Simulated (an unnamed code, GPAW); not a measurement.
# Accuracy in the optics of HfTeSe (model structure), part 2 of 2

Aim: to see which settings the spectrum of HfTeSe (model structure) depends on. The structure is a model built here, which may or may not match a known phase. The cell is first relaxed with the unnamed code.

GPAW 26.7.0; DFT, LDA, plane-wave PAW (GPAW data sets), scalar-relativistic, RPA, optical limit.

So far. Step 3 (Ground state): There are states at the Fermi level within the smearing, so the occupations stay smeared and the carriers get a Drude term.

### 8. Fewer bands

Transitions reach only as high as the empty bands summed, and the bands left out also lower the static response.

Contents of df.py:

```python
from gpaw.response.df import DielectricFunction

df = DielectricFunction('full.gpw', frequencies={'type': 'nonlinear', 'domega0': 0.03, 'omega2': 8},
                        ecut=30,
                        eta=0.05,
                        nbands=25,
                        truncation='2D',
                        rate=0.05,
                        txt='df.txt')
for direction in ['x']:
    df.get_polarizability(xc='RPA', direction=direction, filename=f'df_{direction}.csv')
```

Launch:

```sh
OMP_NUM_THREADS=1 python df.py
```

Numbers of over 12 decimals in the logs are rounded to 6 here.

Log:

```text
Using integrator: PointIntegrator
NonLinearFrequencyDescriptor(from 0.000 to 72.254 eV, 509 points)
Nonperiodic BCs:  [False False  True]
Using integrator: PointIntegrator
NonLinearFrequencyDescriptor(from 0.000 to 72.254 eV, 509 points)
Nonperiodic BCs:  [False False  True]
Using integrator: PointIntegrator

Calculating chi0 body with:
    Ground state adapter containing:
    Number of spins: 1
    Number of kpoints: 576
    Number of irreducible kpoints: 61
    Number of completely occupied states: 10
    Number of partially occupied states: 13

[...]
Integral kind: spectral function wings

Calculating drude chi0 with:
    Number of frequency points:509
    Plasma frequency decay rate: 0.05 eV

    Ground state adapter containing:
    Number of spins: 1
    Number of kpoints: 576
    Number of irreducible kpoints: 61
    Number of completely occupied states: 10
    Number of partially occupied states: 13

Symmetries of q_c:
    Direct symmetries (Uq -> q): 6
    Indirect symmetries (TUq -> q): 6
In total 12 allowed symmetries.

61 groups of equivalent kpoints. 89.409722% reduction.

Integral kind: intraband
Plasma frequency:
[[1.22-0.j 0.  +0.j 0.  +0.j]
 [0.  +0.j 1.22-0.j 0.  +0.j]
 [0.  +0.j 0.  +0.j 0.  -0.j]]
```

The runs together. Absorbance of the free sheet against photon energy; read off at these points:

```csv
photon energy (eV),base run (%),fewer bands (%)
0.50,1.58,1.58
1.00,7.73,7.66
1.38,17.3,17.4
1.50,9.18,9.36
2.00,4.31,4.41
2.50,3.46,3.49
3.00,4.14,4.13
3.50,5.51,5.52
4.00,6.53,6.55
4.50,6.38,6.36
4.89,14.6,14.5
5.00,11.8,11.8
5.50,10.9,10.8
6.00,18.1,-
6.50,13.9,-
6.82,15.0,-
7.00,11.1,-
7.50,11.6,-
7.61,12.7,-
8.00,11.7,-
8.50,8.93,-
9.00,8.78,-
9.50,6.70,-
10.00,7.06,-
10.50,5.03,-
11.00,5.36,-
11.50,5.29,-
12.00,6.18,-
12.50,5.26,-
13.00,5.42,-
13.50,5.91,-
14.00,4.61,-
14.50,3.98,-
15.00,3.63,-
15.50,3.57,-
16.00,3.99,-
16.50,3.67,-
17.00,3.20,-
```

The most distinct maxima of the absorbance of the free sheet (base run) lie at 1.38, 1.95, 4.89, 5.97 and 7.61 eV, the highest at 5.97 eV.

### 9. Coarser mesh, 12×12×1

The spectrum is a sum over the zone, so the mesh is the first thing to converge.

This step: DFT, LDA, plane-wave PAW (GPAW data sets), scalar-relativistic, bands at fixed density (GPAW 26.7.0).

Contents of nscf.py:

```python
from ase.dft.bandgap import bandgap
from gpaw import GPAW, FermiDirac

calc = GPAW('gs.gpw').fixed_density(kpts={'size': (12, 12, 1), 'gamma': True}, nbands=57, convergence={'bands': 51},
                                    occupations=FermiDirac(0.05), txt='nscf.txt')
print('gap (eV)', bandgap(calc, output=None)[0])
print('direct gap (eV)', bandgap(calc, direct=True, output=None)[0])
print('top band over the Fermi level (eV)', min(calc.get_eigenvalues(kpt=k)[50] for k in range(len(calc.get_ibz_k_points()))) - calc.get_fermi_level())
calc.write('full.gpw', mode='all')
```

Launch:

```sh
OMP_NUM_THREADS=1 python nscf.py
```

Log:

```text
Diagonalizing LCAO Hamiltonian
Converting LCAO to pw mode
convergence criteria:
- Maximum integral of absolute [eigenst]ate change: 4e-08 eV^2 / valence electron
maximum number of iterations: 150

SCF iterations
|iter     |      energy | eigst |  dens |
|iter:   1||             | +3.56 |       |
|iter:   2||             | +2.16 |       |
|iter:   3||             | +1.23 |       |
[...]
|iter:  14||             | -6.86 |       |
|iter:  15||             | -7.32 |       |
|iter:  16||             | -7.74c|       |
SCF steps: 16
  __  _  _
 | _ |_)|_||  |
 |__||  | ||/\| - 26.7.0

Versions:
  Python: 3.12.14
  ASE:    3.29.0
  Numpy:  2.5.5
  Scipy:  1.18.1
  Libxc:  7.0.0

Input parameters:
  mode=PW(ecut=500.0),
  convergence={'bands': 51},
  gpts=array([ 20,  20, 100]),
  kpts=MonkhorstPack(size=(12, 12, 1), gamma=True),
  maxiter=150,
  nbands=57,
  occupations=Occupations(name='fermi-dirac', width=0.05, fixmagmom=False),
  parallel={},
  xc=XC(name='LDA')

--- standard output ---
gap (eV) 0.0
direct gap (eV) 0.0
top band over the Fermi level (eV) 17.160881
```

### 10. Dielectric function on the coarser mesh, 12×12×1

A change of the response mesh tests the sum over the zone.

This step: DFT, LDA, plane-wave PAW (GPAW data sets), scalar-relativistic, RPA, optical limit (GPAW 26.7.0).

Changes to df.py since step 8:

```diff
@@ -5,3 +5,3 @@
                         eta=0.05,
-                        nbands=25,
+                        nbands=51,
                         truncation='2D',
```

Launch:

```sh
OMP_NUM_THREADS=1 python df.py
```

Log:

```text
Using integrator: PointIntegrator
NonLinearFrequencyDescriptor(from 0.000 to 81.948 eV, 522 points)
Nonperiodic BCs:  [False False  True]
Using integrator: PointIntegrator
NonLinearFrequencyDescriptor(from 0.000 to 81.948 eV, 522 points)
Nonperiodic BCs:  [False False  True]
Using integrator: PointIntegrator

Calculating chi0 body with:
    Ground state adapter containing:
    Number of spins: 1
    Number of kpoints: 144
    Number of irreducible kpoints: 19
    Number of completely occupied states: 10
    Number of partially occupied states: 13

[...]
Integral kind: spectral function wings

Calculating drude chi0 with:
    Number of frequency points:522
    Plasma frequency decay rate: 0.05 eV

    Ground state adapter containing:
    Number of spins: 1
    Number of kpoints: 144
    Number of irreducible kpoints: 19
    Number of completely occupied states: 10
    Number of partially occupied states: 13

Symmetries of q_c:
    Direct symmetries (Uq -> q): 6
    Indirect symmetries (TUq -> q): 6
In total 12 allowed symmetries.

19 groups of equivalent kpoints. 86.805556% reduction.

Integral kind: intraband
Plasma frequency:
[[1.21-0.j 0.  +0.j 0.  -0.j]
 [0.  +0.j 1.21-0.j 0.  +0.j]
 [0.  -0.j 0.  +0.j 0.  -0.j]]
```

The sum runs over mesh points 0.16 Å⁻¹ apart with no interpolation, so peaks are partly noise of the mesh, and the Drude plasma energy, a sum over the Fermi surface, isn't converged.

The absorbance of the free sheet has structure finer than the step of the table below, so its rows give means over 0.5 eV, whole bins alone (the curve runs from 0.305 to 17.1 eV). Peaks (eV: height): base run 1.38: 17.4, 1.95: 5.22, 4.89: 14.7, 5.97: 18.8, 7.61: 12.7; dielectric function on the coarser mesh, 12×12×1 1.25: 19.5, 4.93: 14.2, 5.97: 18.5, 6.66: 15.5, 7.61: 12.5, 8.03: 13.4, 9.96: 9.23.

The runs together. The absorbance of the free sheet by photon energy; means over each step:

```
photon energy (eV)  base run (%)  dielectric function on the coarser mesh, 12×12×1 (%)
               1.0          7.06                                                  11.1
               1.5          9.61                                                  5.20
               2.0          3.96                                                  4.91
               2.5          3.10                                                  3.09
               3.0          4.29                                                  4.03
               3.5          5.69                                                  5.97
               4.0          6.71                                                  6.53
               4.5          7.23                                                  7.58
               5.0          12.6                                                  12.6
               5.5          10.7                                                  10.2
               6.0          15.7                                                  16.0
               6.5          14.3                                                  14.2
               7.0          11.7                                                  12.0
               7.5          11.6                                                  11.1
               8.0          10.4                                                  10.6
               8.5          8.83                                                  9.10
               9.0          8.52                                                  8.11
               9.5          7.26                                                  7.36
              10.0          6.80                                                  7.03
              10.5          5.47                                                  5.19
              11.0          5.55                                                  5.73
              11.5          5.48                                                  5.53
              12.0          6.06                                                  5.87
              12.5          5.19                                                  5.22
              13.0          5.43                                                  5.49
              13.5          5.95                                                  5.94
              14.0          4.77                                                  4.73
              14.5          3.99                                                  3.97
              15.0          3.72                                                  3.75
              15.5          3.72                                                  3.70
              16.0          3.97                                                  3.94
              16.5          3.52                                                  3.50
```

### 11. Results

The carriers' damping of 0.05 eV is typed, not computed; it shapes the response at the lowest energies. The run has no spin polarisation; magnetic order or correlation, untested here, could change the spectrum. Spin-orbit coupling is left out although heavy atoms are present. The curves end at 17 eV, about where the summed bands run out. GPAW gives the polarisability directly, with the Coulomb interaction cut off across the sheet. In this version of GPAW the matrix elements of the optical limit are incomplete, which can lower ε − 1 by up to a tenth where first-row anions or d states rule, and shift it by more in d metals. GPAW's carrier term has the form −ωp²/(ω + i·rate)², which damps like twice the rate and fails at low energy, so the curves leave the lowest energies out. In the base run the sum runs over mesh points 0.08 Å⁻¹ apart with no interpolation, so peaks are partly noise of the mesh, and the Drude plasma energy, a sum over the Fermi surface, isn't converged.

[Machine, clock and banner lines and Python warnings are left out of the logs.]

[Logs are printed without paths, hosts, clocks, repeated set-up lines and the standing remarks that a program may print on its own settings, such as how far it seeks lower states.]

[Hosts, paths, dates, database ids (printed as entryN), source tags and the programs' standing remarks are cut or masked in the printed files.]
